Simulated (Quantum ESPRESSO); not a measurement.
# Angle-resolved view of monolayer ZrBrN, part 5 of 7

Wanted: the bands by layer, the work function or ionisation potential, and valence spectra of monolayer ZrBrN.

Quantum ESPRESSO 7.5; DFT, PBEsol, plane waves, ultrasoft GBRV pseudopotentials, scalar-relativistic.

So far. Step 2 (The crystal that the slab is cut from): At this level the gap is 1.60 eV on the k-mesh of the self-consistent run, which can miss the band edges.

## (6) Projected DOS and spectra (continued)

Sums over each group's atoms; left-over states aren't shared out by site. Site centres, by row:

| group | element | shell | occupied states | centre of occupied part (eV) | centre up to the window's top (eV) |
| --- | --- | --- | --- | --- | --- |
| layer 1 | Br | 4s | 1.728 | -13.65 | -12.83 |
| layer 1 | Br | 4p | 5.124 | -2.454 | -1.915 |
| layer 2 | Zr | 5s | 0.3916 | -8.685 | -6.292 |
| layer 2 | Zr | 4p | 5.708 | -26.22 | -26.22 |
| layer 2 | Zr | 5p | 1.082 | -9.862 | -7.578 |
| layer 2 | Zr | 4d | 2.564 | -4.648 | 0.6642 |
| layer 2 | N | 2s | 1.35 | -12.81 | -11.7 |
| layer 2 | N | 2p | 4.007 | -3.168 | -2.471 |
| layer 3 | N | 2s | 1.35 | -12.81 | -11.7 |
| layer 3 | N | 2p | 4.007 | -3.168 | -2.471 |
| layer 3 | Zr | 5s | 0.3916 | -8.685 | -6.292 |
| layer 3 | Zr | 4p | 5.708 | -26.22 | -26.22 |
| layer 3 | Zr | 5p | 1.082 | -9.862 | -7.578 |
| layer 3 | Zr | 4d | 2.564 | -4.648 | 0.6642 |
| other layers | Br | 4s | 1.728 | -13.65 | -12.83 |
| other layers | Br | 4p | 5.124 | -2.454 | -1.915 |

Shapes are the site's partial DOS without matrix elements, which overweights lines from ligand s bands. Emission peaks, by row:

```csv
line,energy (eV),height (%)
Br K-beta valence,-2.11,100
"Br K-beta valence, E along x",-1.91,98.92
"Br K-beta valence, E along y",-1.91,98.92
"Br K-beta valence, E along z",-2.36,104.4
Br L3-N1,-14.16,100
Zr L-beta2,-12.51,22.87
Zr L-beta2,-3.51,100
N K,-26.21,5.157
N K,-3.61,100
N K,-1.31,84.85
"N K, E along x",-26.21,5.646
"N K, E along x",-3.51,103.5
"N K, E along x",-1.61,86.55
"N K, E along y",-26.21,5.646
"N K, E along y",-3.51,103.5
"N K, E along y",-1.61,86.55
"N K, E along z",-3.76,96.37
"N K, E along z",-0.76,97.89
```

The broadened DOS, unweighted empty DOS by E, zero at the valence-band maximum; read off at these points:

```csv
E (eV),"broadened DOS, unweighted empty DOS (states/eV/cell)"
-0.94,0
-0.84,0
-0.64,0
-0.54,0
-0.34,0
-0.24,0
-0.04,0
0.06,0
0.26,0
0.36,0
0.56,1.8e-5
0.66,7.9e-5
0.86,0.00105
0.96,0.00318
1.16,0.0205
1.26,0.0436
1.46,0.139
1.56,0.212
1.76,0.368
1.86,0.437
2.06,0.566
2.16,0.649
2.36,0.952
2.46,1.23
2.66,2.04
2.76,2.49
2.96,3.15
3.06,3.32
3.26,3.51
3.36,3.62
3.56,3.90
3.66,4.07
3.86,4.39
3.96,4.47
4.06,4.50
4.16,4.47
4.26,4.40
4.46,4.32
4.56,4.37
```

The spectra weight each projected shell by its atomic cross section (Dirac–Hartree–Slater) and angular factor, for unpolarised light with the analyser at 54.7° from the beam. Broadening, on top of any smearing of the DOS itself: a Gaussian of 0.6 eV and a Lorentzian of 0.2 eV plus 0.03 times the binding energy (full widths). Each atom is damped by exp[−depth/(λ cos θ)], θ = 60° from the normal, λ from the universal curve. Curves are cut 10 eV under the photon energy, above any shell that the free atom's threshold puts out of reach, or at the lower edge of the window: 11.2 eV at 21.2 eV, 28.4 eV at 40.8 eV, 28.4 eV at 1486.7 eV, 28.4 eV at 5950 eV and 28.4 eV at 9251.7 eV. Dipole terms alone, which is rough above 3 keV; no background, satellites or final-state effects.

Share of each shell in the spectrum's area (%), by photon energy:

```csv
shell,21.2 eV,40.8 eV,1486.7 eV,5950 eV,9251.7 eV
Br 4s,0.0,1.3,10.1,18.2,22.9
Br 4p,44.2,13.2,20.9,17.1,15.4
Zr 4p,0.0,36.3,57.8,59.8,57.5
Zr 4d,28.1,13.2,6.5,1.7,1.0
N 2s,0.0,4.1,3.5,1.9,1.6
N 2p,27.6,31.5,0.5,0.1,0.0
```

## (7) Bands by layer

The bands are solved at chosen points on the fixed potential, and their plane-wave coefficients give each state's share by layer.

bands.in

```
&control
  calculation = 'bands'
  prefix = 'pes'
  outdir = './tmp'
  pseudo_dir = './pp'
  verbosity = 'high'
/
&system
  ibrav = 0
  nat = 6
  ntyp = 3
  ecutwfc = 40.0
  ecutrho = 200.0
  occupations = 'smearing'
  nbnd = 32
  smearing = 'fd'
  degauss = 0.00147
/
&electrons
  conv_thr = 3.6e-08
  mixing_beta = 0.3
  electron_maxstep = 120
  mixing_mode = 'local-TF'
  diago_full_acc = .true.
/
ATOMIC_SPECIES
Br 79.9040 br_pbesol_v1.4.uspp.F.UPF
Zr 91.2240 zr_pbesol_v1.uspp.F.UPF
N 14.0070 n_pbesol_v1.2.uspp.F.UPF
CELL_PARAMETERS angstrom
 3.599180460 -0.000000000 0.000000000
 -1.799590230 3.116981710 0.000000000
 0.000000000 0.000000000 21.555178570
ATOMIC_POSITIONS crystal
Br 0.000000000 0.000000000 0.650807710
Zr 0.333333330 0.666666670 0.559987440
N 0.666666670 0.333333330 0.539932020
N 0.333333330 0.666666670 0.460067980
Zr 0.666666670 0.333333330 0.440012560
Br 0.000000000 0.000000000 0.349192290
K_POINTS crystal
48
 0.33333333 0.33333333 0.00000000 1
 0.31666667 0.31666667 0.00000000 1
 0.30000000 0.30000000 0.00000000 1
 0.28333333 0.28333333 0.00000000 1
 0.26666667 0.26666667 0.00000000 1
 0.25000000 0.25000000 0.00000000 1
 ! [... 40 more points ...]
 0.36666667 0.26666667 0.00000000 1
 0.35000000 0.30000000 0.00000000 1
```

The run is started by

```bash
$ OMP_NUM_THREADS=1 mpirun -n 4 pw.x -nk 4 -in bands.in > bands.out
```

What it wrote:

```text
[banner, memory and clock lines left out]
Program PWSCF v.7.5 starts

          URL

     Atomic positions and unit cell read from directory:
     ./tmp/pes.save/

     Message from routine setup:
     using ibrav=0 with symmetry is DISCOURAGED, use correct ibrav instead

     G-vector sticks info

     bravais-lattice index     =            0
     lattice parameter (alat)  =       6.8015  a.u.
     unit-cell volume          =    1631.8720 (a.u.)^3
     number of atoms/cell      =            6
     number of atomic types    =            3
     number of electrons       =        48.00
     number of Kohn-Sham states=           32
     kinetic-energy cutoff     =      40.0000  Ry
     charge density cutoff     =     200.0000  Ry
     Exchange-correlation= SLA  PW   PSX  PSC
                           (   1   4  10   8   0   0   0)

     celldm(1)=   6.801465  celldm(2)=   0.000000  celldm(3)=   0.000000
     celldm(4)=   0.000000  celldm(5)=   0.000000  celldm(6)=   0.000000

     crystal axes: (cart. coord. in units of alat)
               a(1) = (   1.000000  -0.000000   0.000000 )
               a(2) = (  -0.500000   0.866025   0.000000 )
               a(3) = (   0.000000   0.000000   5.988913 )

     reciprocal axes: (cart. coord. in units 2 pi/alat)
               b(1) = (  1.000000  0.577350 -0.000000 )
               b(2) = (  0.000000  1.154701 -0.000000 )
               b(3) = ( -0.000000 -0.000000  0.166975 )

     PseudoPot. # 1 for Br read from file:
     ./pp/br_pbesol_v1.4.uspp.F.UPF
     Pseudo is Ultrasoft + core correction, Zval =  7.0
     Generated by new atomic code, or converted to UPF format
     Using radial grid of  879 points,  6 beta functions with:
                l(1) =   0
                l(2) =   0
                l(3) =   1
                l(4) =   1
                l(5) =   2
                l(6) =   2
     Q(r) pseudized with  8 coefficients,  rinner =    1.200   1.200   1.200
                                                       1.200   1.200

     PseudoPot. # 2 for Zr read from file:
     ./pp/zr_pbesol_v1.uspp.F.UPF
     Pseudo is Ultrasoft + core correction, Zval = 12.0
     Generated by new atomic code, or converted to UPF format
     Using radial grid of  887 points,  6 beta functions with:
                l(1) =   0
                l(2) =   0
                l(3) =   1
                l(4) =   1
                l(5) =   2
                l(6) =   2
     Q(r) pseudized with  6 coefficients,  rinner =    1.200   1.200   1.200
                                                       1.200   1.200

     PseudoPot. # 3 for N  read from file:
     ./pp/n_pbesol_v1.2.uspp.F.UPF
     Pseudo is Ultrasoft + core correction, Zval =  5.0
     Generated by new atomic code, or converted to UPF format
     Using radial grid of  729 points,  4 beta functions with:
                l(1) =   0
                l(2) =   0
                l(3) =   1
                l(4) =   1
     Q(r) pseudized with  8 coefficients,  rinner =    0.900   0.900   0.900

     atomic species   valence    mass     pseudopotential
     Br                7.00    79.90400     Br( 1.00)
     Zr               12.00    91.22400     Zr( 1.00)
     N                 5.00    14.00700     N ( 1.00)

     12 Sym. Ops., with inversion, found

                                    s                        frac. trans.

      isym =  1     identity

 cryst.   s( 1) = (     1          0          0      )
                  (     0          1          0      )
                  (     0          0          1      )

 cart.    s( 1) = (  1.0000000  0.0000000  0.0000000 )
                  (  0.0000000  1.0000000  0.0000000 )
                  (  0.0000000  0.0000000  1.0000000 )

      isym =  2     180 deg rotation - cart. axis [1,0,0]

 cryst.   s( 2) = (     1          0          0      )
                  (    -1         -1          0      )
                  (     0          0         -1      )

 cart.    s( 2) = (  1.0000000 -0.0000000  0.0000000 )
                  (  0.0000000 -1.0000000  0.0000000 )
                  (  0.0000000  0.0000000 -1.0000000 )

      isym =  3     120 deg rotation - cryst. axis [0,0,1]

 cryst.   s( 3) = (     0          1          0      )
                  (    -1         -1          0      )
                  (     0          0          1      )

 cart.    s( 3) = ( -0.5000000 -0.8660254  0.0000000 )
                  (  0.8660254 -0.5000000  0.0000000 )
                  (  0.0000000  0.0000000  1.0000000 )

      isym =  4     120 deg rotation - cryst. axis [0,0,-1]

 cryst.   s( 4) = (    -1         -1          0      )
                  (     1          0          0      )
                  (     0          0          1      )

 cart.    s( 4) = ( -0.5000000  0.8660254  0.0000000 )
                  ( -0.8660254 -0.5000000  0.0000000 )
                  (  0.0000000  0.0000000  1.0000000 )

      isym =  5     180 deg rotation - cryst. axis [0,1,0]

 cryst.   s( 5) = (    -1         -1          0      )
[...]
cart.    s( 5) = ( -0.5000000 -0.8660254  0.0000000 )
[...]
isym =  6     180 deg rotation - cryst. axis [1,1,0]

 cryst.   s( 6) = (     0          1          0      )
[...]
cart.    s( 6) = ( -0.5000000  0.8660254  0.0000000 )
[...]
isym =  7     inversion

 cryst.   s( 7) = (    -1          0          0      )
[...]
cart.    s( 7) = ( -1.0000000 -0.0000000  0.0000000 )
[...]
isym =  8     inv. 180 deg rotation - cart. axis [1,0,0]

 cryst.   s( 8) = (    -1          0          0      )
[...]
cart.    s( 8) = ( -1.0000000  0.0000000  0.0000000 )
[...]
isym =  9     inv. 120 deg rotation - cryst. axis [0,0,1]

 cryst.   s( 9) = (     0         -1          0      )
[...]
cart.    s( 9) = (  0.5000000  0.8660254  0.0000000 )
[...]
isym = 10     inv. 120 deg rotation - cryst. axis [0,0,-1]

 cryst.   s(10) = (     1          1          0      )
[...]
cart.    s(10) = (  0.5000000 -0.8660254  0.0000000 )
[...]
isym = 11     inv. 180 deg rotation - cryst. axis [0,1,0]

 cryst.   s(11) = (     1          1          0      )
                  (     0         -1          0      )
                  (     0          0          1      )

 cart.    s(11) = (  0.5000000  0.8660254  0.0000000 )
                  (  0.8660254 -0.5000000  0.0000000 )
                  (  0.0000000  0.0000000  1.0000000 )

      isym = 12     inv. 180 deg rotation - cryst. axis [1,1,0]

 cryst.   s(12) = (     0         -1          0      )
[...]
5        Zr     tau(   5) = (  0.6666667  0.3333333  0.4400126  )
         6        Br     tau(   6) = (  0.0000000  0.0000000  0.3491923  )

     number of k points=    48  Fermi-Dirac smearing, width (Ry)=  0.0015
                       cart. coord. in units 2pi/alat
        k(    1) = (   0.3333333   0.5773503   0.0000000), wk =   0.0416667
        k(    2) = (   0.3166667   0.5484828   0.0000000), wk =   0.0416667
        k(    3) = (   0.3000000   0.5196152   0.0000000), wk =   0.0416667
        k(    4) = (   0.2833333   0.4907477   0.0000000), wk =   0.0416667
        k(    5) = (   0.2666667   0.4618802   0.0000000), wk =   0.0416667
        k(    6) = (   0.2500000   0.4330127   0.0000000), wk =   0.0416667
        k(    7) = (   0.2333333   0.4041452   0.0000000), wk =   0.0416667
        k(    8) = (   0.2166667   0.3752777   0.0000000), wk =   0.0416667
        k(    9) = (   0.2000000   0.3464102   0.0000000), wk =   0.0416667
        k(   10) = (   0.1833333   0.3175426   0.0000000), wk =   0.0416667
        k(   11) = (   0.1666667   0.2886751   0.0000000), wk =   0.0416667
        k(   12) = (   0.1500000   0.2598076   0.0000000), wk =   0.0416667
        k(   13) = (   0.1333333   0.2309401   0.0000000), wk =   0.0416667
        k(   14) = (   0.1166667   0.2020726   0.0000000), wk =   0.0416667
        k(   15) = (   0.1000000   0.1732051   0.0000000), wk =   0.0416667
        k(   16) = (   0.0833333   0.1443376   0.0000000), wk =   0.0416667
[...]
cryst. coord.
[...]
k(   41) = (   0.4666667   0.0666667   0.0000000), wk =   0.0416667
        k(   42) = (   0.4500000   0.1000000   0.0000000), wk =   0.0416667
        k(   43) = (   0.4333333   0.1333333   0.0000000), wk =   0.0416667
        k(   44) = (   0.4166667   0.1666667   0.0000000), wk =   0.0416667
        k(   45) = (   0.4000000   0.2000000   0.0000000), wk =   0.0416667
        k(   46) = (   0.3833333   0.2333333   0.0000000), wk =   0.0416667
        k(   47) = (   0.3666667   0.2666667   0.0000000), wk =   0.0416667
        k(   48) = (   0.3500000   0.3000000   0.0000000), wk =   0.0416667

     Dense  grid:    78147 G-vectors     FFT dimensions: (  32,  32, 192)

     Smooth grid:    55887 G-vectors     FFT dimensions: (  27,  27, 180)

     Dynamical RAM for                 wfc:       3.40 MB

     Dynamical RAM for     wfc (w. buffer):       3.40 MB

     Dynamical RAM for           str. fact:       3.58 MB

     Dynamical RAM for           local pot:       0.00 MB

     Dynamical RAM for          nlocal pot:       9.36 MB

     Dynamical RAM for                qrad:       3.41 MB

     Dynamical RAM for          rho,v,vnew:       8.08 MB

     Dynamical RAM for           G-vectors:       4.90 MB

     Dynamical RAM for          h,s,v(r/c):       0.19 MB

     Dynamical RAM for          <psi|beta>:       0.04 MB

     Dynamical RAM for                 psi:       6.81 MB

     Dynamical RAM for                hpsi:       6.81 MB

     Dynamical RAM for                spsi:       6.81 MB

     Dynamical RAM for      wfcinit/wfcrot:       6.83 MB

     Dynamical RAM for           addusdens:      56.94 MB

     The potential is recalculated from file :
     ./tmp/pes.save/charge-density

     negative rho (up, down):  1.301E-01 0.000E+00
     Starting wfcs are   42 randomized atomic wfcs

     Band Structure Calculation
     Davidson diagonalization with overlap

     Computing kpt #:     1  of    12 on this pool

     Computing kpt #:     2  of    12 on this pool

     Computing kpt #:     3  of    12 on this pool

     Computing kpt #:     4  of    12 on this pool

     Computing kpt #:     5  of    12 on this pool

     Computing kpt #:     6  of    12 on this pool
     c_bands:  1 eigenvalues not converged

     Computing kpt #:     7  of    12 on this pool

     Computing kpt #:     8  of    12 on this pool

     Computing kpt #:     9  of    12 on this pool

     Computing kpt #:    10  of    12 on this pool

     Computing kpt #:    11  of    12 on this pool

     Computing kpt #:    12  of    12 on this pool

     ethr =  7.50E-11,  avg # of iterations = 73.3

     End of band structure calculation

          k = 0.3333 0.5774 0.0000 (  7017 PWs)   bands (ev):

   -47.5055 -47.5055 -26.0226 -26.0226 -25.8578 -25.6958 -25.5688 -25.5688
   -13.4529 -13.4495 -11.8055 -11.8055  -3.7866  -3.7866  -3.2515  -2.7937
    -2.7937  -2.3137  -2.2769  -1.8038  -1.8038  -1.0473  -1.0473   0.1175
     2.1338   3.2559   4.9910   4.9910   5.5460   5.6933   6.3912   6.3912

          k = 0.3167 0.5485 0.0000 (  6995 PWs)   bands (ev):

   -47.5075 -47.5037 -26.0265 -26.0208 -25.8539 -25.6933 -25.5775 -25.5604
   -13.4555 -13.4526 -11.8299 -11.7875  -3.8681  -3.7124  -3.2506  -2.8713
    -2.6800  -2.3473  -2.3247  -1.8386  -1.6972  -1.1108  -0.9728   0.1055
     2.1566   3.2772   4.9555   5.0221   5.5185   5.6775   6.3588   6.4381

          k = 0.3000 0.5196 0.0000 (  7003 PWs)   bands (ev):

   -47.5099 -47.5021 -26.0321 -26.0188 -25.8436 -25.6861 -25.5868 -25.5517
   -13.4640 -13.4620 -11.8619 -11.7759  -3.9267  -3.6697  -3.2586  -2.8809
    -2.5643  -2.4432  -2.4312  -1.7910  -1.5650  -1.1501  -0.9041   0.0686
     2.2279   3.3410   4.9132   5.0424   5.4453   5.6346   6.3396   6.5092

          k = 0.2833 0.4907 0.0000 (  6977 PWs)   bands (ev):

   -47.5127 -47.5008 -26.0371 -26.0156 -25.8293 -25.6749 -25.5965 -25.5431
   -13.4791 -13.4782 -11.9014 -11.7715  -3.9583  -3.6516  -3.2735  -2.8325
    -2.6327  -2.5419  -2.4003  -1.7089  -1.4391  -1.1621  -0.8476   0.0080
     2.3511   3.4452   4.8523   5.0378   5.3585   5.5851   6.3362   6.5980

          k = 0.2667 0.4619 0.0000 (  6969 PWs)   bands (ev):

[...]
k = 0.2500 0.4330 0.0000 (  6987 PWs)   bands (ev):

[...]
k = 0.2333 0.4041 0.0000 (  6965 PWs)   bands (ev):

[...]
k = 0.2167 0.3753 0.0000 (  6963 PWs)   bands (ev):

[...]
k = 0.2000 0.3464 0.0000 (  6975 PWs)   bands (ev):

[...]
k = 0.1833 0.3175 0.0000 (  6951 PWs)   bands (ev):

[...]
k = 0.1667 0.2887 0.0000 (  6943 PWs)   bands (ev):

[...]
k = 0.1500 0.2598 0.0000 (  6949 PWs)   bands (ev):

[...]
k = 0.1333 0.2309 0.0000 (  6967 PWs)   bands (ev):

[...]
k = 0.1167 0.2021 0.0000 (  6955 PWs)   bands (ev):

[...]
k = 0.1000 0.1732 0.0000 (  6951 PWs)   bands (ev):

[...]
k = 0.0833 0.1443 0.0000 (  6943 PWs)   bands (ev):

[...]
k = 0.4667 0.3464 0.0000 (  6992 PWs)   bands (ev):

[...]
k = 0.4500 0.3753 0.0000 (  6988 PWs)   bands (ev):

[...]
k = 0.4333 0.4041 0.0000 (  6972 PWs)   bands (ev):

[...]
k = 0.4167 0.4330 0.0000 (  6993 PWs)   bands (ev):

[...]
k = 0.4000 0.4619 0.0000 (  6977 PWs)   bands (ev):

[...]
k = 0.3833 0.4907 0.0000 (  6987 PWs)   bands (ev):

[...]
k = 0.3667 0.5196 0.0000 (  6995 PWs)   bands (ev):

   -47.5093 -47.5024 -26.0299 -26.0272 -25.8410 -25.6861 -25.5837 -25.5547
   -13.4614 -13.4602 -11.8547 -11.7784  -4.0142  -3.5966  -3.2321  -2.9582
    -2.5126  -2.4241  -2.3685  -1.8673  -1.5731  -1.1633  -0.8658   0.0739
     2.2187   3.3369   4.9265   5.0315   5.4685   5.6420   6.3185   6.4535

          k = 0.3500 0.5485 0.0000 (  6993 PWs)   bands (ev):

   -47.5074 -47.5038 -26.0255 -26.0226 -25.8535 -25.6933 -25.5767 -25.5612
   -13.4552 -13.4523 -11.8283 -11.7885  -3.8907  -3.6910  -3.2468  -2.8901
    -2.6654  -2.3486  -2.3085  -1.8573  -1.6934  -1.1173  -0.9636   0.1062
     2.1555   3.2766   4.9576   5.0202   5.5218   5.6789   6.3596   6.4267

     XML data file, pseudopotentials, collected wavefunctions

                                        0.00s GPU  (     977 calls)
```

Run time: 28 s. Hardware: 4 MPI ranks of AMD EPYC 9R45, shared host; 1.8 min of CPU time.

A(k,E), total over k along the path and E. Zero: valence-band maximum.

Values in eV⁻¹, 12 rows by 16 columns, each cell a mean:
```
2.2 2.0 2.1 2.0 1.8 1.2 1.8 1.5 1.4 1.9 2.3 2.9 3.3 3.1 2.5 2.2
1.7 1.7 2.3 2.1 1.7 2.4 2.7 2.8 1.9 1.8 2.1 2.2 2.2 2.3 1.8 1.7
0.9 1.0 1.4 1.5 1.9 2.7 2.7 2.7 2.5 1.9 1.6 1.6 1.6 1.0 1.0 0.9
0.9 0.9 0.2 0.1 0.1 0.1 0.2 0.1 0.1 0.1 0.0 0.0 0.1 0.4 0.9 0.9
0.1 0.1 0.0 0.0 0.1 0.1 0.1 0.1 0.1 0.0 0.0 0.0 0.0 0.0 0.1 0.1
0.9 0.8 0.6 0.9 1.0 2.0 3.3 2.6 1.4 1.0 0.7 0.3 0.2 0.4 0.9 0.9
1.7 2.2 2.7 2.6 2.6 2.6 0.9 2.0 2.8 2.6 3.0 3.9 4.1 2.8 1.9 1.8
3.2 2.3 2.2 2.9 2.8 1.1 1.0 1.0 1.9 2.9 2.1 1.5 1.5 2.4 2.8 3.3
3.5 3.8 3.5 2.7 2.7 3.1 2.9 3.1 3.1 2.8 3.9 3.9 3.1 3.6 3.7 3.2
2.0 1.9 1.9 1.9 1.9 2.3 2.4 2.3 2.1 1.8 1.3 1.0 0.9 1.2 1.7 1.9
0.0 0.0 0.0 0.0 0.0 0.0 0.0 0.0 0.0 0.1 0.1 0.5 0.9 0.6 0.1 0.0
0.0 0.0 0.0 0.0 0.0 0.0 0.0 0.0 0.0 0.0 0.0 0.0 0.0 0.0 0.0 0.0
```
Columns: k along the path (Å⁻¹) from 0 to 2.75; rows upwards: E (eV) from -7.11 to 5.67.

A(k,E), top over k along the path and E. Zero: valence-band maximum.

Ten even steps from '0' (0.00 eV⁻¹) to '9' (2.27 eV⁻¹), each cell a mean:
```
210013321124443101211233321112
334321012200000132233444443433
222332110122223211222221223332
000012233223332211122111110000
001000111221112322211111001100
000000000112221000000000000000
000000000000000000000000000000
000000000000000000000000000000
000000000000000000000000000000
000000000111111100000000000000
000001111247984222110000000000
000011235574247655332222221100
333456644510001453556676532233
232343244222222245333320145322
674323333210000223321134444676
656754320123332101233333344446
123232222323232333344543343322
322211111100000111100000000223
000000000000000000000111111000
000000000000000000000000000000
000000000000000000000000000000
000000000000000000000000000000
```
Columns: k along the path (Å⁻¹) from 0 to 2.75; rows upwards: E (eV) from -7.11 to 5.67.

(Part 5 of 7 ends here.)

[Logs are printed without paths, hosts, clocks, repeated set-up lines and the standing remarks that a program may print on its own settings, such as how far it seeks lower states.]

[Hosts, paths, dates, database ids (printed as entryN), source tags and the programs' standing remarks are cut or masked in the printed files.]

[Maps of the electrostatic potential energy from the unnamed code leave out the sawtooth potential of an applied field or a dipole correction, so their vacuum need not be flat; work functions include it.]
